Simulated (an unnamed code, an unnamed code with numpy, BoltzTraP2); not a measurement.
## CaC2: polar coupling, polarons and model mobilities

Wanted: Fröhlich constants, polaron energies and a first estimate of mobilities in CaC2. The cell was relaxed beforehand at this level; its volume lies 4.2 % under that of the starting entry.

Method: DFT PBEsol, scalar-relativistic, plane waves, PAW, in the unnamed code.

## (1) Starting point

It takes space group Immm (No. 71, orthorhombic). Conventional cell: a = 3.733 Å, b = 4.844 Å, c = 5.261 Å, α = 90.00°, β = 90.00°, γ = 90.00°. Nearest to Ca lie 8 C at 2.59 to 2.70 Å. Nearest to C lie 1 C at 1.26 Å and 4 Ca at 2.59 to 2.70 Å. Farther neighbours are not listed.

## (2) Tighter thresholds

The runs that follow take small differences, which need a base closer to rest than an ordinary relaxation gives.

File input.yaml:

```yaml
crystal:
  lattice:
    - [-1.8665502128, 2.4222259218, 2.6303878161]
    - [1.8665502128, -2.4222259218, 2.6303878161]
    - [1.8665502128, 2.4222259218, -2.6303878161]
  atoms:
    - { symbol: Ca, position: [0.0, 0.0, 0.0] }
    - { symbol: C, position: [0.3703503543, 0.5, 0.8703503543] }
    - { symbol: C, position: [0.6296496457, 0.5, 0.1296496457] }
kpoints:
  mp_grid: { grid: [10, 10, 10] }
hamiltonian:
  xc: pbesol
scf:
  occupations: { method: fixed }
output:
  forces: true
  stress: true
  eigenvalues: true
relax:
  adjacent_minimum: "off"
  f_tol: 0.001
  max_steps: 60
  cell: { stress_tol: 0.01 }
```

Launch:

```bash
$ dft run input.yaml --threads 2 --pin off --max-ram 5120MiB --backend cpu --events-out ev --progress --plain --runs-dir out
```

Numbers of over 12 decimals in the logs are rounded to 6 here.

Output:

```text
Engine: dft, aarch64-unknown-linux-gnu
Pseudopotentials: kind: paw
Pseudopotential: Ca, paw, valence charge 10, recommended cutoff 420 eV (normal), Ca.paw
Pseudopotential: C, paw, valence charge 4, recommended cutoff 420 eV (normal), C.paw
Functional definition: PBEsol
  exchange = pbesol_x
  correlation = pbesol_c
Crystal: 3 atoms, lattice volume = 47.570 Å³
[...]
cell:  # Å, volume = 47.5701 Å³
    - [-1.8665502128, 2.4222259218, 2.6303878161]
    - [1.8665502128, -2.4222259218, 2.6303878161]
    - [1.8665502128, 2.4222259218, -2.6303878161]
  atoms:
    - { symbol: Ca, position: [0.0, 0.0, 0.0] }
    - { symbol: C, position: [0.370350, 0.500000, 0.870350] }
    - { symbol: C, position: [0.6296496457, 0.500000, 0.129650] }
[key lines of the parts left out:]
SCF converged after 6 iterations
Free energy (F): -2286.885986 eV
Fermi energy:    4.475371 eV
P = ⅓ Tr σ = 0.0029 GPa (0.029 kbar)
```

Wall time 8.4 s (2 threads of Arm Neoverse V1, shared host); peak memory 0.38 GiB.

Little changed from the start: no atom moved by 0.005 Å and no cell edge by 0.1 %.

This step gave:

| Quantity | Value |
| --- | --- |
| free energy | -2286.8860 eV |
| pressure | 0.002924 GPa |
| energy per atom | -762.2953 eV |
| volume per atom | 15.86 Å³ |
| VBM k | 0.2, -0.3000, 0.3 |
| CBM k | 0, 0, 0 |
| gap on the ground-state mesh | 2.185 eV |
| direct gap on the ground-state mesh | 2.456 eV |

## (3) Curvature at the band edges

The curvature is taken from levels at small steps around each extremum, in 13 directions and at two step lengths.

input.yaml, the sections that differ from step 2:

```yaml
scf:
  occupations: { method: gaussian, width: 0.01 }
  n_extra_bands: 9
output:
  eigenvalues: true
  eigenstates:
    kpoints:
      - [0.0, 0.0, 0.0]
      - [-0.002376566, 0.002376566, 0.002376566]
      - [0.003084074, -0.003084074, 0.003084074]
      - [0.003349114, 0.003349114, -0.003349114]
      - [0.000500284, -0.000500284, 0.003861255]
      - [-0.003861255, 0.003861255, -0.000500284]
      - [0.000687695, 0.004048667, -0.000687695]
      - [-0.004048667, -0.000687695, 0.004048667]
      [... 204 more points cut here ...]
checkpoint:
  read: start.run
  write: ck
  compress: false
  write_wavefunctions: false
  write_every: 100000
# crystal, kpoints, hamiltonian: as in step 2
# relax: removed
```

Output:

```text
Warning: checkpoint.read: basis.xc_grid differs: saved 2, current 1 (points along each axis for each point of the dense box; where the key is left out runs that use forces, runs that use the stress, dielectric runs by a finite field, finite-displacement phonons, runs of phonons.displacement_patterns under a GGA or a meta-GGA, phonons by method: dfpt, dielectric runs by the response, runs on support functions, runs on [...]
[...]
--- Band table (eV; the first three rows and the last of 171) ---
  k-point 0: bands = [... 5 lower, 2.1716, 2.2233, 3.9556, 4.2047, 6.6605, 8.0178, 10.1558, 10.4430, ... 5 higher]
  k-point 1: bands = [... 5 lower, 1.6168, 2.7210, 3.8523, 4.0833, 6.8269, 8.3079, 10.3358, 10.3531, ... 5 higher]
  k-point 2: bands = [... 5 lower, 1.1610, 3.0458, 3.6447, 3.8662, 7.0891, 8.8470, 10.3267, 10.8218, ... 5 higher]
  k-point 170: bands = [... 5 lower, 1.0303, 2.2473, 3.3623, 3.5983, 8.8303, 9.3685, 11.2122, 11.9371, ... 5 higher]
[key lines of the parts left out:]
SCF converged after 7 iterations
Free energy (F): -2286.885993 eV
Fermi energy:    5.567948 eV
```

Wall time 7 s (2 threads); peak memory 0.38 GiB; 14 s of CPU time.

This step gave:

```yaml
gap: 2.152 eV
least_direct_gap_at_the_extrema: 2.456 eV
```

Principal masses from central differences at 0.008 and 0.03 1/Å; none where several bands meet, where no mass tensor could be fitted or where the gap at the point is too small for a parabola. Band extrema:

| band | point | k1 | k2 | k3 | valleys in the zone | degeneracy | E - E_VBM (eV) | direct gap there (eV) | m1 (m_e) | m2 (m_e) | m3 (m_e) | DOS mass of one valley (m_e) | conductivity mass (m_e) | non-parabolicity (1/eV) |
| --- | --- | --- | --- | --- | --- | --- | --- | --- | --- | --- | --- | --- | --- | --- |
| conduction | Γ | 0 | 0 | 0 | 1 | 1 | 2.152 | 2.456 | 0.385 | 0.574 | 1.35 | 0.668 | 0.59 | - |
| conduction | T | 0 | 0 | -0.5 | 2 | 1 | 2.433 | 3.229 | 0.382 | 0.393 | 2.58 | 0.729 | 0.541 | - |
| valence | Γ-Y_0 0.57 | 0.2656 | -0.2656 | 0.2656 | 2 | 1 | 0 | 4.249 | 0.484 | 1.95 | 3.02 | 1.42 | 1.03 | - |
| valence | Γ | 0 | 0 | 0 | 1 | 1 | -0.3037 | 2.456 | 0.88 | 1.52 | 1.98 | 1.38 | 1.31 | - |

The refined gap is 2.152 eV, 33 meV under the value on the ground-state mesh, which misses an extremum.

## (4) Deformation potentials

Levels of different cells share no zero. Differences between bands need none; single edges are taken against the potential at the nuclei and a deep semicore band.

This step: DFT PBEsol, scalar-relativistic, plane waves, PAW (unnamed code with numpy post-processing).

This step gave:

| Quantity | Value |
| --- | --- |
| conduction volume potential | 6.94 eV, from the deepest semicore band |
| valence volume potential | 3.912 eV, from the deepest semicore band |
| longitudinal constants | 110.8, 149.1, 128.1 GPa, along x, y and z of the run's Cartesian frame, ions relaxed |
| modulus for uniform scaling (Voigt) | 64 GPa |
| bulk modulus | 61.7 GPa |
| volume deformation potential of the gap | 3.028 eV, dE_gap/dlnV |
| pressure coefficient of the gap | -53 meV/GPa |

Central differences at +-0.005; hydro per unit volume strain; mean over a degenerate set; potential at the nuclei: smooth potential under a Gaussian of 0.2 Å, mean over atoms; neither reference gives absolute potentials. Deformation, by row:

| strain | band | point | kx (Å⁻¹) | ky (Å⁻¹) | kz (Å⁻¹) | dE/d(strain), from the electrostatic potential at the nuclei (eV) | the same from the deepest semicore band (eV) | lowest branch less the mean (eV) | highest branch less the mean (eV) |
| --- | --- | --- | --- | --- | --- | --- | --- | --- | --- |
| hydro | conduction | Γ | 0 | 0 | 0 | 4.463 | 6.94 | - | - |
| hydro | conduction | T | 0.842 | -0.648 | 0 | 4.2 | 6.677 | - | - |
| hydro | valence | Γ-Y_0 0.57 | 0 | -0.689 | 0 | 1.435 | 3.912 | - | - |
| xx | conduction | Γ | 0 | 0 | 0 | 5.964 | 8.131 | - | - |
| xx | conduction | T | 0.842 | -0.648 | 0 | 3.325 | 5.492 | - | - |
| xx | valence | Γ-Y_0 0.57 | 0 | -0.689 | 0 | 3.389 | 5.555 | - | - |
| yy | conduction | Γ | 0 | 0 | 0 | 1.449 | 3.944 | - | - |
| yy | conduction | T | 0.842 | -0.648 | 0 | 5.668 | 8.164 | - | - |
| yy | valence | Γ-Y_0 0.57 | 0 | -0.689 | 0 | -0.35 | 2.145 | - | - |
| zz | conduction | Γ | 0 | 0 | 0 | 5.984 | 8.753 | - | - |
| zz | conduction | T | 0.842 | -0.648 | 0 | 3.61 | 6.379 | - | - |
| zz | valence | Γ-Y_0 0.57 | 0 | -0.689 | 0 | 1.23 | 4 | - | - |

One per cent more volume, by uniform scaling, moves the gap of 2.15 eV by +30 meV.

## (5) Linear response at Γ

The response to fields and displacements at Γ gives ε∞, the Born charges and the optical modes.

This step: DFT PBEsol, scalar-relativistic, plane waves, PAW (unnamed code).

input.yaml, the sections that differ from step 3:

```yaml
scf:
  occupations: { method: fixed }
output:
  eigenvalues: true
phonons:
  method: dfpt
  dielectric: true
  rigid_motions: translations
# crystal, kpoints, hamiltonian: as in step 3
# checkpoint: removed
```

Output:

```text
[...]
Crystal: 3 atoms, lattice volume = 47.570 Å³
Basis set: ecut = 420 eV, 927 PW (Γ), exchange–correlation on 54×54×54 points (8 copies of the dense FFT grid, shifted against one another)
Bands: 13, of which v1, the nominal top of the filled ones, is band 9 counted from 1 (8 counted from 0)
Symmetry: 8 space group operations
k-points: 504 of 1000 (irreducible under 1 space group operation, time reversal used)
[...]
optical modes at Γ + LO–TO along q̂ = [1.0000, 0.0000, 0.0000]:
      ω (cm⁻¹)  modes    IR ((D/Å)²/amu)
[...]
optical modes at Γ + LO–TO along q̂ = [0.0000, 1.0000, 0.0000]:
      ω (cm⁻¹)  modes    IR ((D/Å)²/amu)
[...]
optical modes at Γ + LO–TO along q̂ = [0.0000, 0.0000, 1.0000]:
      ω (cm⁻¹)  modes    IR ((D/Å)²/amu)
[...]
263.95      1             7.5675
        315.00      1             0.0000
        429.28      1             9.2558
       1884.87      1             0.0000
[key lines of the parts left out:]
SCF converged after 9 iterations
Free energy (F): -2286.885986 eV
Fermi energy:    4.475370 eV
```

It took 3.1 min on 2 threads; peak memory 1.3 GiB.

This step gave:

- VBM k: 0.3, -0.2000, 0.2
- point group: mmm

ε∞:

```
3.58 0.00 0.00
0.00 4.67 0.00
0.00 0.00 3.88
```

ε₀ (ions relaxed, fixed cell):

```
 8.45  0.00  0.00
 0.00 10.30  0.00
 0.00  0.00  9.25
```

Born charge (rows field, columns displacement) (e), principal values of the symmetric part by kind of site:

| atom | atoms with these values | low | middle | high | mean |
| --- | --- | --- | --- | --- | --- |
| Ca1 | 1 | 2.22 | 2.34 | 2.45 | 2.34 |
| C2 | 2 | -1.23 | -1.17 | -1.11 | -1.17 |

In full for Ca1:

```
2.22 0.00 0.00
0.00 2.34 0.00
0.00 0.00 2.45
```

Transverse modes. Lines of the infrared spectrum (strongest = 100):

| position (cm⁻¹) | label | IR intensity ((D/A)^2/amu), degenerate modes summed, relative |
| --- | --- | --- |
| 220 | B1g | 0.0 |
| 259 | B2u | 91 |
| 264 | B3u | 82 |
| 278 | B1u | 100 |
| 315 | B3g | 0.0 |
| 1885 | Ag | 0.0 |

No LO-TO term; unit eigenvectors of the mass-weighted matrix. Modes at Γ, with each element's share of the kinetic energy:

| mode | frequency (cm⁻¹) | symmetry | Ca % | C % |
| --- | --- | --- | --- | --- |
| 1 | 0.0 | - | 63 | 37 |
| 2 | 0.0 | - | 63 | 37 |
| 3 | 0.0 | - | 63 | 37 |
| 4 | 220.4 | B1g | 0 | 100 |
| 5 | 259.3 | B2u | 37 | 63 |
| 6 | 264.0 | B3u | 37 | 63 |
| 7 | 278.0 | B1u | 37 | 63 |
| 8 | 315.0 | B3g | 0 | 100 |
| 9 | 1884.9 | Ag | 0 | 100 |

Displacements in mode 4 (220.4 cm⁻¹), the largest set to 1:
```
Ca1  0.00  0.00  0.00
C2  -1.00  0.00  0.00
C3   1.00  0.00  0.00
```

Displacements in mode 9 (1884.9 cm⁻¹), the largest set to 1:
```
Ca1  0.00  0.00  0.00
C2   0.00 -1.00  0.00
C3   0.00  1.00  0.00
```

The ions raise the dielectric constant from 4.04 to 9.33, as means over the axes. At Γ itself the modes leave out the LO-TO term; with it the longitudinal polar modes lie above their transverse partners.

## (6) Models fed with these numbers

The masses and dielectric data now enter closed formulas: Feynman's polaron for polar coupling, and, with the potentials and the stiffness, relaxation times for acoustic, polar and impurity scattering.

This step: DFT PBEsol, scalar-relativistic, plane waves, PAW (unnamed code with numpy post-processing).

Numbers from this step:

* electron hydrogenic level: 92.2 meV, effective-mass donor or acceptor, conductivity mass and static constant
* electron bohr radius: 8.37 Å
* Fröhlich estimate of the gap shift: -232.9 meV, zero-point, weak-coupling estimate

Parabolic valleys; elastic rates added, polar scattering with in-scattering (Rode's ladder). Electrons at 300 K, model:

| n = N_ionised (cm^-3) | mobility (cm²/Vs) | \|S\| (uV/K) | conductivity (S/cm) | power factor (uW/cm K²) |
| --- | --- | --- | --- | --- |
| 1.00e15 | 51.9 | 985 | 0.00832 | 0.00808 |
| 1.00e16 | 51.5 | 787 | 0.0825 | 0.0511 |
| 1.00e17 | 49 | 592 | 0.784 | 0.275 |
| 1.00e18 | 40.8 | 402 | 6.54 | 1.06 |
| 1.00e19 | 29.9 | 221 | 48 | 2.34 |
| 1.00e20 | 24.6 | 85 | 394 | 2.86 |

Parabolic valleys; elastic rates added, polar scattering with in-scattering (Rode's ladder). Holes at 300 K, model:

| n = N_ionised (cm^-3) | mobility (cm²/Vs) | \|S\| (uV/K) | conductivity (S/cm) | power factor (uW/cm K²) |
| --- | --- | --- | --- | --- |
| 1.00e15 | 21.2 | 1142 | 0.0034 | 0.00444 |
| 1.00e16 | 21.1 | 944 | 0.0338 | 0.0302 |
| 1.00e17 | 20.5 | 748 | 0.328 | 0.183 |
| 1.00e18 | 18 | 555 | 2.89 | 0.89 |
| 1.00e19 | 13.7 | 368 | 22 | 2.98 |
| 1.00e20 | 11.3 | 183 | 181 | 6.04 |

Isotropic Froehlich model, one effective LO mode; binding, v, w, mass and radius near 0 K, while the mobility takes v and w at 300 K. Polarons, by row:

| carrier | Froehlich alpha | alpha hw (meV) | Feynman binding energy (meV) | v | w | model mass v²/w² (band masses) | radius (Å) | Hellwarth mobility at 300 K (cm²/Vs) |
| --- | --- | --- | --- | --- | --- | --- | --- | --- |
| electron | 1.88 | 94.9 | 97.8 | 3.18 | 2.69 | 1.4 | 19.3 | 24.4 |
| hole | 2.74 | 138 | 145 | 3.33 | 2.55 | 1.71 | 10.8 | 7.7 |

300 K, model. Mobility against carriers; values in cm²/Vs:

| carriers (cm^-3) | electron, mobility | hole, mobility |
| --- | --- | --- |
| 1.0e15 | 51.9 | 21.2 |
| 1.0e16 | 51.5 | 21.1 |
| 1.0e17 | 49 | 20.5 |
| 1.0e18 | 40.8 | 18 |
| 1.0e19 | 29.9 | 13.7 |
| 1.0e20 | 24.6 | 11.3 |

Models at n = N_ionised = 1e16 cm^-3; no intervalley or optical deformation scattering. Electron mobility against temperature; values in cm²/Vs:

| temperature (K) | Hellwarth polaron | acoustic | polar optical | impurity | total |
| --- | --- | --- | --- | --- | --- |
| 100 | 547 | 2640 | 4220 | 6840 | 1040 |
| 150 | 109 | 1440 | 559 | 11000 | 350 |
| 200 | 50.5 | 935 | 188 | 15600 | 147 |
| 300 | 24.4 | 509 | 58.8 | 25700 | 51.5 |
| 400 | 17.2 | 331 | 32.5 | 37000 | 29.3 |
| 500 | 13.9 | 237 | 23.1 | 49100 | 20.9 |
| 700 | 10.9 | 143 | 16 | 75700 | 14.2 |

Models at n = N_ionised = 1e16 cm^-3; no intervalley or optical deformation scattering. Hole mobility against temperature; values in cm²/Vs:

| temperature (K) | Hellwarth polaron | acoustic | polar optical | impurity | total |
| --- | --- | --- | --- | --- | --- |
| 100 | 173 | 1540 | 1660 | 5050 | 568 |
| 150 | 34.1 | 839 | 220 | 8250 | 158 |
| 200 | 15.8 | 545 | 74 | 11800 | 62.4 |
| 300 | 7.7 | 297 | 23.1 | 19600 | 21.1 |
| 400 | 5.5 | 193 | 12.8 | 28400 | 11.9 |
| 500 | 4.52 | 138 | 9.08 | 37800 | 8.47 |
| 700 | 3.62 | 83.2 | 6.28 | 58600 | 5.78 |

Formulas: α = (e²/4πε₀ħ)(1/ε∞ − 1/ε₀)√(m/2ħω) with the density-of-states mass of one valley; Feynman's variational v and w at temperature (Ōsaka), with Hellwarth's mobility on the conductivity mass; acoustic rate ∝ D² kT g(E)/C; Brooks–Herring impurities; elastic rates added at each energy, and the polar term solved with its in-scattering on Rode's ladder of energies E ± ħω; hydrogenic level 13.6 eV · m/ε₀² on the conductivity mass. The relaxation-time rows were computed again from the same inputs, since a first pass had left out the in-scattering and read low.

The models took:

| Quantity | Value |
| --- | --- |
| masses from | DFT PBEsol, scalar-relativistic, plane waves, PAW  |
| coupling from | DFT PBEsol, scalar-relativistic, plane waves, PAW  |
| ε∞ | 4.043  |
| ε static | 9.333  |
| LO energy | 50.41 meV, effective (Hellwarth-Biaggio B) |
| longitudinal modulus | 129.3 GPa |
| potential reference | deepest semicore band  |
| electron DOS mass | 0.668 m_e, one valley and band |
| electron conductivity mass | 0.59 m_e |
| electron valleys or bands | 1  |
| electron deformation potential | 6.94 eV (0.5 at least) |
| hole DOS mass | 1.42 m_e, one valley and band |
| hole conductivity mass | 1.03 m_e |
| hole valleys or bands | 2  |
| hole deformation potential | 3.91 eV (0.5 at least) |

## (7) Outcome

- electron polaron: α = 1.88, binding 97.8 meV, Hellwarth mobility (polar modes) 24.4 cm²/Vs at 300 K
- hole polaron: α = 2.74, binding 145 meV, Hellwarth mobility (polar modes) 7.7 cm²/Vs at 300 K
- electron mobility, model, 300 K, 1e17 cm⁻³: 49 cm²/Vs
- hole mobility, model, 300 K, 1e17 cm⁻³: 20.5 cm²/Vs
- electron hydrogenic level: 92.2 meV, effective-mass donor or acceptor, conductivity mass and static constant
- electron bohr radius: 8.37 Å
- Fröhlich estimate of the gap shift: -232.9 meV, zero-point, weak-coupling estimate

What this shows: The relaxation-time mobilities include in-scattering, computed again from the inputs after a first pass without it. Both carriers couple with intermediate strength, and form large polarons of raised mass. The continuum model cannot tell whether a carrier traps itself on a few atoms, as holes do in many halides and oxides. Two models stand side by side: the polaron model dresses the carrier and counts polar modes alone, while the relaxation-time model keeps the bare mass and adds acoustic and impurity scattering, so their mobilities need not agree. Hellwarth's formula also reads low where kT is well under the phonon energy, by about 3kT/2ħω. For electrons at 300 K and 1e16 cm⁻³ the polar optical scattering limits the model's mobility. For holes at 300 K and 1e16 cm⁻³ the polar optical scattering limits the model's mobility. The masses differ strongly by direction, which one averaged mobility hides. These are closed-form models on parabolic, isotropic bands, good for trends. They leave out intervalley, optical deformation and piezoelectric scattering, so where polar coupling is weak the mobilities can be several times too high, for holes up to ten times. Semilocal functionals usually give gaps that are too small, and light masses that are too light along with them. Principal masses come from a fit over all directions and scatter against single directions by up to about 15 % where the bands are not parabolic. Below cubic symmetry pressure strains the axes unequally, so the pressure coefficient is built from the potentials along the axes and differs from −a/B.

[Launcher and loader lines and one remark on files are left out of these logs.]

[Logs are printed without paths, hosts, clocks, repeated set-up lines and the standing remarks that a program may print on its own settings, such as how far it seeks lower states.]

[Hosts, paths, dates, database ids (printed as entryN), source tags and the programs' standing remarks are cut or masked in the printed files.]
